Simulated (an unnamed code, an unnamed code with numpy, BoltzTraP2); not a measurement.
# ZnCdS2: deformation potentials from strained cells, part 2 of 2

Aim: how do the band edges of ZnCdS2 move and split under small strains? The cell was relaxed beforehand at this level; its volume lies 8.6 % under that of the starting entry.

unnamed code; DFT LDA, scalar-relativistic, plane waves, PAW.

So far. Step 5 (Strained cell: uniform, -0.5 %): The pressure is 1.16 GPa.

## (8) Strained cell: along z, +0.5 %

A stretch along z gives the potentials and stresses for that axis.

The cell differs from the one that the last finished run ended in (a 3.866 → 3.886 Å, c 6.457 → 6.489 Å; other edges change by under 0.2 %).

The input, input.yaml:

```yaml
crystal:
  lattice:
    - [3.8856990277, 0.0, 0.0]
    - [-1.9428495139, 3.3651140694, 0.0]
    - [0.0, 0.0, 6.4891440451]
  atoms:
    - { symbol: Zn, position: [0.0, 0.0, 0.9991034596] }
    - { symbol: Cd, position: [0.3333333333, 0.6666666667, 0.507696394] }
    - { symbol: S, position: [0.3333333333, 0.6666666667, 0.8917326509] }
    - { symbol: S, position: [0.0, 0.0, 0.3534674954] }
kpoints:
  mp_grid: { grid: [6, 6, 4] }
hamiltonian:
  xc: lda
scf:
  occupations: { method: gaussian, width: 0.01 }
  n_extra_bands: 8
output:
  forces: true
  stress: true
  eigenvalues: true
  eigenstates: { kpoints: [[0.0, 0.0, 0.0], [0.0, 0.0, 0.0]] }
  write_potential: true
  volumetric_format: npy
relax:
  adjacent_minimum: "off"
  f_tol: 0.002
  max_steps: 30
```

Command:

```
dft run input.yaml --threads 2 --pin off --max-ram 5120MiB --backend cpu --events-out ev --progress --plain --runs-dir out
```

Numbers of over 12 decimals in the logs are rounded to 6 here.

Log:

```text
[...]
Crystal: 4 atoms, lattice volume = 84.851 Å³
Basis set: ecut = 420 eV, 1677 PW (Γ)
Bands: 30, of which v1, the nominal top of the filled ones, is band 22 counted from 1 (21 counted from 0)
Symmetry: 6 space group operations
[...]
k-points: 24 of 144 (time reversal used)
[...]
--- Relaxed structure (6 steps of the walk, 6 accepted, 0 SCFs on fresh bases) ---
  F+E_penalty+E_count = -13105.94952970 eV   max|allowed force component| = 1.936e-4 eV/Å
  atoms:
    - { symbol: Zn, position: [0, -2.7791934782984945e-17, 0.999692] }
    - { symbol: Cd, position: [0.333333, 0.666667, 0.508081] }
    - { symbol: S, position: [0.333333, 0.666667, 0.891175] }
    - { symbol: S, position: [0, -2.772988728397615e-17, 0.353052] }
[key lines of the parts left out:]
SCF converged after 3 iterations
Free energy (F): -13105.949530 eV
Fermi energy:    7.567049 eV
P = ⅓ Tr σ = -0.3921 GPa (-3.921 kbar)
```

Run time: 12 s. Hardware: 2 threads of Intel Xeon 6975P-C (Granite Rapids), shared host; peak memory 0.4 GiB.

From the run's Fermi level; bands 1 to 22 are filled. Levels at the listed points:

```csv
k1,k2,k3,band 20 (eV),band 21 (eV),band 22 (eV),band 23 (eV),band 24 (eV),band 25 (eV)
0,0,0,-0.9444,-0.6342,-0.6342,0.6341,2.221,5.398
0,0,0,-0.9444,-0.6342,-0.6342,0.6341,2.221,5.398
```

## (9) Strained cell: along z, -0.5 %

The same strain reversed: the difference of the two runs gives the linear term.

The cell differs from the one that the last finished run ended in (c 6.489 → 6.425 Å).

Changes to input.yaml since step 8:

```diff
@@ -4,3 +4,3 @@
     - [-1.9428495139, 3.3651140694, 0.0]
-    - [0.0, 0.0, 6.4891440451]
+    - [0.0, 0.0, 6.4245754477]
   atoms:
```

Log:

```text
[...]
Crystal: 4 atoms, lattice volume = 84.007 Å³
Basis set: ecut = 420 eV, 1677 PW (Γ)
Bands: 30, of which v1, the nominal top of the filled ones, is band 22 counted from 1 (21 counted from 0)
Symmetry: 6 space group operations
[...]
k-points: 24 of 144 (time reversal used)
[...]
--- Relaxed structure (6 steps of the walk, 6 accepted, 0 SCFs on fresh bases) ---
  F+E_penalty+E_count = -13105.94956615 eV   max|allowed force component| = 1.480e-4 eV/Å
  atoms:
    - { symbol: Zn, position: [0, -2.7755575615628914e-17, 0.998504] }
    - { symbol: Cd, position: [0.333333, 0.666667, 0.507308] }
    - { symbol: S, position: [0.333333, 0.666667, 0.892309] }
    - { symbol: S, position: [0, -2.7755575615628914e-17, 0.353879] }
[key lines of the parts left out:]
SCF converged after 3 iterations
Free energy (F): -13105.949566 eV
Fermi energy:    7.726390 eV
P = ⅓ Tr σ = 0.4177 GPa (4.177 kbar)
```

The job ended after 12 s (2 threads; peak memory 0.39 GiB; 22 s of CPU time).

From the run's Fermi level; bands 1 to 22 are filled. Levels at the listed points:

```csv
k1,k2,k3,band 20 (eV),band 21 (eV),band 22 (eV),band 23 (eV),band 24 (eV),band 25 (eV)
0,0,0,-0.9344,-0.6624,-0.6624,0.6624,2.153,5.33
0,0,0,-0.9344,-0.6624,-0.6624,0.6624,2.153,5.33
```

## (10) Deformation potentials

Levels of different cells share no zero. Differences between bands need none; single edges are taken against the potential at the nuclei and a deep semicore band.

This step: DFT LDA, scalar-relativistic, plane waves, PAW (unnamed code with numpy post-processing).

Numbers from this step:

```yaml
conduction_volume_potential: -5.368 eV, from the deepest semicore band
valence_volume_potential: -2.627 eV, from the deepest semicore band
longitudinal_constants: 104.6, 104.6, 139.2 GPa, along x, y and z of the run's Cartesian frame, ions relaxed
modulus_for_uniform_scaling_voigt: 74.5 GPa
bulk_modulus: 73.6 GPa
volume_deformation_potential_of_the_gap: -2.741 eV, dE_gap/dlnV
pressure_coefficient_of_the_gap: 31.9 meV/GPa
```

Central differences at +-0.005; hydro per unit volume strain; mean over a degenerate set; potential at the nuclei: smooth potential under a Gaussian of 0.2 Å, mean over atoms; neither reference gives absolute potentials. Deformation, by row:

```csv
strain,band,point,kx (Å⁻¹),ky (Å⁻¹),kz (Å⁻¹),"dE/d(strain), from the electrostatic potential at the nuclei (eV)",the same from the deepest semicore band (eV),lowest branch less the mean (eV),highest branch less the mean (eV)
hydro,conduction,Γ,0,0,0,-5.872,-5.368,-,-
hydro,valence,Γ,0,0,0,-3.131,-2.627,0,0
xx,conduction,Γ,0,0,0,-5.282,-4.868,-,-
xx,valence,Γ,0,0,0,-4.019,-3.605,-1.868,1.868
zz,conduction,Γ,0,0,0,-7.027,-6.3,-,-
zz,valence,Γ,0,0,0,-1.381,-0.654,0,0
```

One per cent more volume, by uniform scaling, moves the gap of 1.30 eV by -27 meV.

## (11) Summary of results

| Quantity | Value |
| --- | --- |
| conduction volume potential | -5.368 eV, from the deepest semicore band |
| valence volume potential | -2.627 eV, from the deepest semicore band |
| longitudinal constants | 104.6, 104.6, 139.2 GPa, along x, y and z of the run's Cartesian frame, ions relaxed |
| modulus for uniform scaling (Voigt) | 74.5 GPa |
| bulk modulus | 73.6 GPa |
| volume deformation potential of the gap | -2.741 eV, dE_gap/dlnV |
| pressure coefficient of the gap | 31.9 meV/GPa |

In words: The gap changes by -2.74 eV per unit of uniform volume strain, and by 32 meV per GPa of hydrostatic pressure. Uniform shrinking of the cell opens the gap. Pressure strains the axes unevenly, so the pressure coefficient follows from the strain along each axis and is not the volume potential over the bulk modulus. Differences between bands need no reference. Shifts of a single edge depend on the reference, and neither one used here is absolute. Spin–orbit coupling is left out, which can shift and split bands of the heavier elements. Below cubic symmetry pressure strains the axes unequally, so the pressure coefficient is built from the potentials along the axes and differs from −a/B.

[Launcher and loader lines and one remark on files are left out of these logs.]

[Logs are printed without paths, hosts, clocks, repeated set-up lines and the standing remarks that a program may print on its own settings, such as how far it seeks lower states.]

[Hosts, paths, dates, database ids (printed as entryN), source tags and the programs' standing remarks are cut or masked in the printed files.]
